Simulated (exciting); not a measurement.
## Electron–core-hole interaction in the Si K spectrum of SiS2

Aim: the Si K absorption edge of SiS2 with the electron–hole interaction treated explicitly, and what each term of the kernel does.

Calculated with exciting sodium; X-ray absorption, core-level Bethe-Salpeter equation, exchange and statically screened direct term, Tamm-Dancoff, all-electron LAPW+lo LDA.

## Step 1: Starting point

The structure is tetragonal, space group I-42d (No. 122). The conventional cell has a = 5.420 Å, b = 5.420 Å, c = 8.718 Å, α = 90.00°, β = 90.00°, γ = 90.00°. Nearest to S lie 2 Si at 2.13 Å. Nearest to Si lie 4 S at 2.13 Å. Farther neighbours and most contacts between anions are not listed.

Coordinates:

```cif
data_structure
_symmetry_space_group_name_H-M 'P 1'
_symmetry_Int_Tables_number 1
_cell_length_a 5.8042
_cell_length_b 5.8042
_cell_length_c 5.8042
_cell_angle_alpha 124.333
_cell_angle_beta 124.333
_cell_angle_gamma 82.645
_cell_volume 128.05
loop_
_atom_site_label
_atom_site_type_symbol
_atom_site_fract_x
_atom_site_fract_y
_atom_site_fract_z
_atom_site_occupancy
S1 S 0.10220 0.62500 0.97720 1
S2 S 0.87500 0.89780 0.52280 1
S3 S 0.64780 0.12500 0.02280 1
S4 S 0.37500 0.35220 0.47720 1
Si5 Si 0.75000 0.25000 0.50000 1
Si6 Si 0.00000 0.00000 0.00000 1
```

Differences between curves are given as r.m.s. difference over r.m.s. height.

## Step 2: The self-consistent potential

The species files are the program's own, with muffin-tin radii set in the input.

input.xml

```
<input>
  <title>SiS2</title>
  <structure speciespath="." autormt="false" epslat="1.0e-5">
    <crystal>
      <basevect>-5.1211577968 5.1211577968 8.2373161757</basevect>
      <basevect>5.1211577968 -5.1211577968 8.2373161757</basevect>
      <basevect>5.1211577968 5.1211577968 -8.2373161757</basevect>
    </crystal>
    <species speciesfile="S.xml" rmt="1.666">
      <atom coord="0.1022000000 0.6250000000 0.9772000000"/>
      <atom coord="0.8750000000 0.8978000000 0.5228000000"/>
      <atom coord="0.6478000000 0.1250000000 0.0228000000"/>
      <atom coord="0.3750000000 0.3522000000 0.4772000000"/>
    </species>
    <species speciesfile="Si.xml" rmt="2.240">
      <atom coord="0.7500000000 0.2500000000 0.5000000000"/>
      <atom coord="0.0000000000 0.0000000000 0.0000000000"/>
    </species>
  </structure>
  <groundstate do="fromscratch" xctype="LDA_PW" ngridk="3 3 4" rgkmax="7" gmaxvr="14" nempty="8" swidth="0.001" maxscl="100" epsengy="1e-5"/>
</input>
```

Run with:

```
$ OMP_NUM_THREADS=1 mpirun -n 2 exciting
```

Numbers of over 12 decimals in the logs are rounded to 6 here.

The program printed:

```text
EXCITING SODIUM started
********************************************************************************
* Ground-state run starting from atomic densities                              *
********************************************************************************
+ Starting initialization                                                      +
[... lattice and species ...]
 Spin treatment                             :    spin-unpolarised
 Number of Bravais lattice symmetries       :      16
[...]
valence-band maximum at   10      0.6667  0.3333  0.2500
     conduction-band minimum at    1      0.0000  0.0000  0.0000
+ Self-consistent loop stopped                                                 +
 STATE.OUT is written
********************************************************************************
* Groundstate module stopped                                                   *
********************************************************************************
 Total time spent (seconds)                 :       137.81
| EXCITING SODIUM stopped                                                      =
[key lines of the parts left out:]
Total energy                               :     -2170.23891723
Fermi energy                               :         0.16153716
```

Elapsed: 2.3 min, on 2 MPI ranks of Intel Xeon 6975P-C (Granite Rapids), shared host.

The mesh shows a gap of 2.82 eV. Core levels (Dirac, from the valence top):

| atom | level | energy (eV) |
| --- | --- | --- |
| S | 1s1/2 | -2389.4 |
| S | 2s1/2 | -203.4 |
| S | 2p1/2 | -149.9 |
| S | 2p3/2 | -148.7 |
| Si | 1s1/2 | -1772.8 |
| Si | 2s1/2 | -133.2 |
| Si | 2p1/2 | -90.5 |
| Si | 2p3/2 | -89.8 |

## Step 3: A richer basis for the empty states

Each species file gets more local orbitals, built from u and its energy derivative at 0.15 Ha and u at 0.9 Ha.

input.xml is that of step 2.

SPECIES.xml, added lines

```
<lo l="L">  <!-- L = 0, 1, 2 -->
  <wf matchingOrder="0" trialEnergy="0.1500" searchE="false"/>
  <wf matchingOrder="1" trialEnergy="0.1500" searchE="false"/>
  <wf matchingOrder="0" trialEnergy="0.9000" searchE="false"/>
</lo>
```

Run with:

```
$ OMP_NUM_THREADS=1 mpirun -n 2 exciting
```

The program printed:

```text
EXCITING SODIUM started
********************************************************************************
* Ground-state run starting from atomic densities                              *
********************************************************************************
+ Starting initialization                                                      +
[... lattice and species ...]
 Spin treatment                             :    spin-unpolarised
 Number of Bravais lattice symmetries       :      16
[...]
valence-band maximum at   10      0.6667  0.3333  0.2500
     conduction-band minimum at    1      0.0000  0.0000  0.0000
+ Self-consistent loop stopped                                                 +
 STATE.OUT is written
********************************************************************************
* Groundstate module stopped                                                   *
********************************************************************************
 Total time spent (seconds)                 :       160.55
| EXCITING SODIUM stopped                                                      =
[key lines of the parts left out:]
Total energy                               :     -2170.24057201
Fermi energy                               :         0.16178255
```

The job ended after 2.7 min (2 MPI ranks).

Against the first ground state the total energy moves by -8 meV an atom and the gap by 0.00 eV.

## Step 4: Screening, kernels and BSE for Si atom 5

The absorber has 4 S at 2.13 Å (distorted tetrahedral, site symmetry -4).

input.xml, as its differences from that of step 3:

```diff
@@ -19,3 +19,20 @@
   </structure>
-  <groundstate do="fromscratch" xctype="LDA_PW" ngridk="3 3 4" rgkmax="7" gmaxvr="14" nempty="8" swidth="0.001" maxscl="100" epsengy="1e-5"/>
+  <groundstate do="skip" xctype="LDA_PW" ngridk="3 3 4" rgkmax="7" gmaxvr="14" nempty="8" swidth="0.001" maxscl="100" epsengy="1e-5"/>
+  <xs xstype="BSE" ngridk="3 3 3" ngridq="3 3 3" vkloff="0.097 0.273 0.493" rgkmax="7" nempty="47" gqmax="3" lmaxapwwf="5" lmaxemat="2" broad="0.01654" tevout="true">
+    <energywindow intv="64.809 66.426" points="439"/>
+    <screening screentype="full" nempty="77"/>
+    <BSE xas="true" xasspecies="2" xasatom="1" xasedge="K" bsetype="singlet" nstlxas="1 43"/>
+    <qpointset>
+      <qpoint>0 0 0</qpoint>
+    </qpointset>
+    <plan>
+      <doonly task="xsgeneigvec"/>
+      <doonly task="writepmatxs"/>
+      <doonly task="scrgeneigvec"/>
+      <doonly task="scrwritepmat"/>
+      <doonly task="screen"/>
+      <doonly task="scrcoulint"/>
+      <doonly task="exccoulint"/>
+    </plan>
+  </xs>
 </input>
```

input.xml for the last start (plan only)

```
  <plan>
    <doonly task="bse"/>
  </plan>
```

Run with:

```
$ OMP_NUM_THREADS=1 mpirun -n 2 exciting
$ OMP_NUM_THREADS=2 exciting
```

The program printed:

```text
| EXCITING SODIUM started for task xsgeneigvec ( 301)                          =
One-shot GS runs for BSE calculations
One-shot GS runs for k+qmt/2 grids
Info(xsgeneigvec): Generating eigenvectors for Q-point      1
Info(xsgeneigvec): Generation of eigenvectors finished
| EXCITING SODIUM started for task writepmatxs ( 320)                          =
Info(writepmatxs): Momentum matrix elements finished
| EXCITING SODIUM started for task scrgeneigvec ( 401)                         =
One-shot GS runs for BSE calculations
One-shot GS runs for k+qmt/2 grids
[...]
Info(setup_bse_block): Setting up RR part of hamiltonian
Info(setup_bse_block): Singlet spin state
Info(bse): Diagonalizing RR Hamiltonian (TDA)
Info(bse): Invoking Lapack routine ZHEEVR
      2322 eigen solutions found in the interval:
         i1=       1 i2=    2322
Info(bse): Writing excition energies and oscillator strengths to text file.
Info(makespectrum_dist): Making spectrum using formula for coupling with time reversed AR basis.
Info(makespectrum_dist): Using formalism for vanishing momentum transfer.
Info(writederived): Writing quantities derived from the macroscopic dielectric function.
Info(bselauncher): Spectrum finished for iqmt=  1
Info(bselauncher): All done for BSE type singlet
```

Run time: 28 min. Hardware: 2 MPI ranks.

Wall time by task: xsgeneigvec 18 s, writepmatxs 6.5 s, scrgeneigvec 18 s, scrwritepmat 5.3 s, screen 3 min, scrcoulint 7.6 min, exccoulint 16 min, bse 7.9 s.

The Si K spectrum of Si atom 5 (energy from the Kohn–Sham onset, core level to the lowest empty state found on the meshes used, 1775.55 eV; the ground-state mesh sets it, and the shifted mesh has its lowest transition 0.28 eV above it; Im ε scaled to the maximum of the singlet run; cut below the end of the band set):

| E (eV) | isotropic | ε ⊥ c | ε ∥ c |
| --- | --- | --- | --- |
| -4.5 | 0.02 | 0.02 | 0.02 |
| -4.0 | 0.02 | 0.02 | 0.03 |
| -3.5 | 0.03 | 0.03 | 0.04 |
| -3.0 | 0.04 | 0.04 | 0.05 |
| -2.5 | 0.07 | 0.06 | 0.08 |
| -2.0 | 0.11 | 0.10 | 0.13 |
| -1.5 | 0.23 | 0.20 | 0.29 |
| -1.0 | 0.62 | 0.54 | 0.80 |
| -0.5 | 0.94 | 0.93 | 0.98 |
| 0.0 | 0.50 | 0.48 | 0.53 |
| 0.5 | 0.40 | 0.38 | 0.44 |
| 1.0 | 0.35 | 0.35 | 0.35 |
| 1.5 | 0.32 | 0.32 | 0.32 |
| 2.0 | 0.28 | 0.29 | 0.28 |
| 2.5 | 0.24 | 0.26 | 0.20 |
| 3.0 | 0.20 | 0.24 | 0.13 |
| 3.5 | 0.17 | 0.21 | 0.10 |
| 4.0 | 0.15 | 0.18 | 0.09 |
| 4.5 | 0.14 | 0.16 | 0.10 |
| 5.0 | 0.13 | 0.15 | 0.10 |
| 5.5 | 0.14 | 0.16 | 0.10 |
| 6.0 | 0.15 | 0.16 | 0.12 |
| 6.5 | 0.15 | 0.16 | 0.13 |
| 7.0 | 0.17 | 0.18 | 0.15 |
| 7.5 | 0.16 | 0.16 | 0.17 |
| 8.0 | 0.17 | 0.15 | 0.19 |
| 8.5 | 0.16 | 0.15 | 0.17 |
| 9.0 | 0.14 | 0.14 | 0.14 |
| 9.5 | 0.15 | 0.15 | 0.15 |
| 10.0 | 0.15 | 0.14 | 0.17 |
| 10.5 | 0.15 | 0.13 | 0.18 |
| 11.0 | 0.15 | 0.13 | 0.20 |
| 11.5 | 0.14 | 0.13 | 0.18 |
| 12.0 | 0.13 | 0.12 | 0.15 |
| 12.5 | 0.12 | 0.12 | 0.14 |
| 13.0 | 0.12 | 0.12 | 0.11 |
| 13.5 | 0.11 | 0.12 | 0.09 |
| 14.0 | 0.11 | 0.12 | 0.08 |
| 14.5 | 0.10 | 0.12 | 0.08 |
| 15.0 | 0.11 | 0.12 | 0.09 |
| 15.5 | 0.11 | 0.12 | 0.09 |

Maxima (height): -0.6 eV (1.00), 7.1 eV (0.17) and 9.6 eV (0.16).

The Hamiltonian has 2322 rows. The lowest groups of eigenvalues and the brightest ones, on the scale above (the program counts from the shifted mesh's onset, 0.28 eV higher). Core spinors bring spin-forbidden partners, so dark means forbidden by spin or by symmetry, and the shifted mesh splits states that symmetry would keep together:

```csv
energy (eV),states within 10 meV,relative strength
-1.716,2,dark
-0.710,2,1.00
-0.609,2,0.82
-0.584,2,0.88
-0.106,2,0.019
0.005,2,0.058
0.153,2,0.041
1.638,2,0.049
1.744,4,0.096
```

## Step 5: Independent particles

input.xml, as its differences from that of step 4:

```diff
@@ -23,3 +23,3 @@
     <screening screentype="full" nempty="77"/>
-    <BSE xas="true" xasspecies="2" xasatom="1" xasedge="K" bsetype="singlet" nstlxas="1 43"/>
+    <BSE xas="true" xasspecies="2" xasatom="1" xasedge="K" bsetype="IP" nstlxas="1 43"/>
     <qpointset>
@@ -28,9 +28,3 @@
     <plan>
-      <doonly task="xsgeneigvec"/>
-      <doonly task="writepmatxs"/>
-      <doonly task="scrgeneigvec"/>
-      <doonly task="scrwritepmat"/>
-      <doonly task="screen"/>
-      <doonly task="scrcoulint"/>
-      <doonly task="exccoulint"/>
+      <doonly task="bse"/>
     </plan>
```

Run with:

```
$ OMP_NUM_THREADS=2 exciting
```

The program printed:

```text
| EXCITING SODIUM started for task bse ( 445)                                  =
Info(bselauncher): Init time:    0.416136
Info(bselauncher): Setting up and diagonalizing BSE Hamiltonian.
Info(bselauncher): Using momentum transfer vectors from list :   1 to  1
Info(bselauncher): Distributing qmt-points over   1 processes.
Info(bselauncher): BSE type: IP
Info(bselauncher): Momentum transfer list index: iqmt=  1
Info(bselauncher): Momentum transfer: vqmtl=   0.000   0.000   0.000
Info(bse): Inspecting occupations...
Info(setranges_modxs): Number of non-reduced k-points:       27
[...]
highest unoccupied state:  59
  Opening gap with a scissor of:      0.000/H      0.000/eV
Info(select_transitions): Number of participating transitions:    2322
Info(bse): Selecting transitions...
Info(bse):bsegap (eV):  1775.826490
Info(bse): IP requested, nothing much to do
Info(bse): Writing excition energies and oscillator strengths to text file.
Info(makespectrum_dist): Making spectrum using formula for coupling with time reversed AR basis.
Info(makespectrum_dist): Using formalism for vanishing momentum transfer.
Info(writederived): Writing quantities derived from the macroscopic dielectric function.
Info(bselauncher): Spectrum finished for iqmt=  1
Info(bselauncher): All done for BSE type IP
```

Elapsed: 1.5 s, on 2 threads.

Maxima (height): 3.2 eV (0.38), 8.9 eV (0.20), 10.3 eV (0.20) and 12.1 eV (0.21). Against the singlet run the r.m.s. difference is 80 %. Moving the earlier curve by +3.0 eV leaves 44 %. The highest maximum lies at 3.2 eV (0.38), against -0.6 eV (1.00).

## Step 6: Exchange alone

input.xml, as its differences from that of step 5:

```diff
@@ -23,3 +23,3 @@
     <screening screentype="full" nempty="77"/>
-    <BSE xas="true" xasspecies="2" xasatom="1" xasedge="K" bsetype="IP" nstlxas="1 43"/>
+    <BSE xas="true" xasspecies="2" xasatom="1" xasedge="K" bsetype="RPA" nstlxas="1 43"/>
     <qpointset>
```

Run with:

```
$ OMP_NUM_THREADS=2 exciting
```

The program printed:

```text
| EXCITING SODIUM started for task bse ( 445)                                  =
Info(bselauncher): Init time:    0.414799
Info(bselauncher): Setting up and diagonalizing BSE Hamiltonian.
Info(bselauncher): Using momentum transfer vectors from list :   1 to  1
Info(bselauncher): Distributing qmt-points over   1 processes.
Info(bselauncher): BSE type: RPA
Info(bselauncher): Momentum transfer list index: iqmt=  1
Info(bselauncher): Momentum transfer: vqmtl=   0.000   0.000   0.000
Info(bse): Inspecting occupations...
Info(setranges_modxs): Number of non-reduced k-points:       27
[...]
Info(setup_bse_block): Setting up RR part of hamiltonian
Info(setup_bse_block): Using RPA approximation
Info(bse): Diagonalizing RR Hamiltonian (TDA)
Info(bse): Invoking Lapack routine ZHEEVR
      2322 eigen solutions found in the interval:
         i1=       1 i2=    2322
Info(bse): Writing excition energies and oscillator strengths to text file.
Info(makespectrum_dist): Making spectrum using formula for coupling with time reversed AR basis.
Info(makespectrum_dist): Using formalism for vanishing momentum transfer.
Info(writederived): Writing quantities derived from the macroscopic dielectric function.
Info(bselauncher): Spectrum finished for iqmt=  1
Info(bselauncher): All done for BSE type RPA
```

Elapsed: 9 s, on 2 threads.

Maxima (height): 3.2 eV (0.38), 8.9 eV (0.20), 10.3 eV (0.20) and 12.1 eV (0.21). The spectrum is that of the independent-particle run within 1 %.

## Step 7: Direct term alone

input.xml, as its differences from that of step 6:

```diff
@@ -23,3 +23,3 @@
     <screening screentype="full" nempty="77"/>
-    <BSE xas="true" xasspecies="2" xasatom="1" xasedge="K" bsetype="RPA" nstlxas="1 43"/>
+    <BSE xas="true" xasspecies="2" xasatom="1" xasedge="K" bsetype="triplet" nstlxas="1 43"/>
     <qpointset>
```

Run with:

```
$ OMP_NUM_THREADS=2 exciting
```

The program printed:

```text
| EXCITING SODIUM started for task bse ( 445)                                  =
Info(bselauncher): Init time:    0.427737
Info(bselauncher): Setting up and diagonalizing BSE Hamiltonian.
Info(bselauncher): Using momentum transfer vectors from list :   1 to  1
Info(bselauncher): Distributing qmt-points over   1 processes.
Info(bselauncher): BSE type: triplet
Info(bselauncher): Momentum transfer list index: iqmt=  1
Info(bselauncher): Momentum transfer: vqmtl=   0.000   0.000   0.000
Info(bse): Inspecting occupations...
[...]
Info(setup_bse_block): Setting up RR part of hamiltonian
Info(setup_bse_block): Triplet spin state
Info(bse): Diagonalizing RR Hamiltonian (TDA)
Info(bse): Invoking Lapack routine ZHEEVR
      2322 eigen solutions found in the interval:
         i1=       1 i2=    2322
Info(bse): Writing excition energies and oscillator strengths to text file.
Info(makespectrum_dist): Making spectrum using formula for coupling with time reversed AR basis.
Info(makespectrum_dist): Using formalism for vanishing momentum transfer.
Info(writederived): Writing quantities derived from the macroscopic dielectric function.
Info(bselauncher): Spectrum finished for iqmt=  1
Info(bselauncher): All done for BSE type triplet
```

It took 9 s on 2 threads.

Maxima (height): -0.6 eV (1.00), 7.1 eV (0.17) and 9.6 eV (0.16). The spectrum is that of the singlet run within 1 %.

## Step 8: Broadening

Changed against the first singlet run: half width (eV) from 0.45 to 0.11.

input.xml, as its differences from that of step 7:

```diff
@@ -20,6 +20,6 @@
   <groundstate do="skip" xctype="LDA_PW" ngridk="3 3 4" rgkmax="7" gmaxvr="14" nempty="8" swidth="0.001" maxscl="100" epsengy="1e-5"/>
-  <xs xstype="BSE" ngridk="3 3 3" ngridq="3 3 3" vkloff="0.097 0.273 0.493" rgkmax="7" nempty="47" gqmax="3" lmaxapwwf="5" lmaxemat="2" broad="0.01654" tevout="true">
-    <energywindow intv="64.809 66.426" points="439"/>
+  <xs xstype="BSE" ngridk="3 3 3" ngridq="3 3 3" vkloff="0.097 0.273 0.493" rgkmax="7" nempty="47" gqmax="3" lmaxapwwf="5" lmaxemat="2" broad="0.00404" tevout="true">
+    <energywindow intv="64.809 66.426" points="1199"/>
     <screening screentype="full" nempty="77"/>
-    <BSE xas="true" xasspecies="2" xasatom="1" xasedge="K" bsetype="triplet" nstlxas="1 43"/>
+    <BSE xas="true" xasspecies="2" xasatom="1" xasedge="K" bsetype="singlet" nstlxas="1 43"/>
     <qpointset>
```

Run with:

```
$ OMP_NUM_THREADS=2 exciting
```

The program printed:

```text
| EXCITING SODIUM started for task bse ( 445)                                  =
Info(bselauncher): Init time:    0.453356
Info(bselauncher): Setting up and diagonalizing BSE Hamiltonian.
Info(bselauncher): Using momentum transfer vectors from list :   1 to  1
Info(bselauncher): Distributing qmt-points over   1 processes.
Info(bselauncher): BSE type: singlet
Info(bselauncher): Momentum transfer list index: iqmt=  1
Info(bselauncher): Momentum transfer: vqmtl=   0.000   0.000   0.000
Info(bse): Inspecting occupations...
[...]
Info(setup_bse_block): Setting up RR part of hamiltonian
Info(setup_bse_block): Singlet spin state
Info(bse): Diagonalizing RR Hamiltonian (TDA)
Info(bse): Invoking Lapack routine ZHEEVR
      2322 eigen solutions found in the interval:
         i1=       1 i2=    2322
Info(bse): Writing excition energies and oscillator strengths to text file.
Info(makespectrum_dist): Making spectrum using formula for coupling with time reversed AR basis.
Info(makespectrum_dist): Using formalism for vanishing momentum transfer.
Info(writederived): Writing quantities derived from the macroscopic dielectric function.
Info(bselauncher): Spectrum finished for iqmt=  1
Info(bselauncher): All done for BSE type singlet
```

It took 9 s on 2 threads.

The spectrum differs from the singlet run by 85 % r.m.s. The highest maximum lies at -0.6 eV (3.21), against -0.6 eV (1.00). Only the width of each line changes; the area stays. A table step wider than the lines misses their tops.

```csv
E (eV),first run,this run
-4.0,0.02,0.01
-3.0,0.04,0.01
-2.0,0.11,0.03
-1.0,0.62,0.36
0.0,0.50,0.32
1.0,0.35,0.38
2.0,0.28,0.28
3.0,0.20,0.20
4.0,0.15,0.15
5.0,0.13,0.11
6.0,0.15,0.15
7.0,0.17,0.18
8.0,0.17,0.20
9.0,0.14,0.12
10.0,0.15,0.15
11.0,0.15,0.17
12.0,0.13,0.13
13.0,0.12,0.11
14.0,0.11,0.09
15.0,0.11,0.11
```

(Continued in part 2 of 2.)

[Banner, clock and machine lines of the logs are left out without a mark of their own.]

[Logs are printed without paths, hosts, clocks, repeated set-up lines and the standing remarks that a program may print on its own settings, such as how far it seeks lower states.]

[Hosts, paths, dates, database ids (printed as entryN), source tags and the programs' standing remarks are cut or masked in the printed files.]
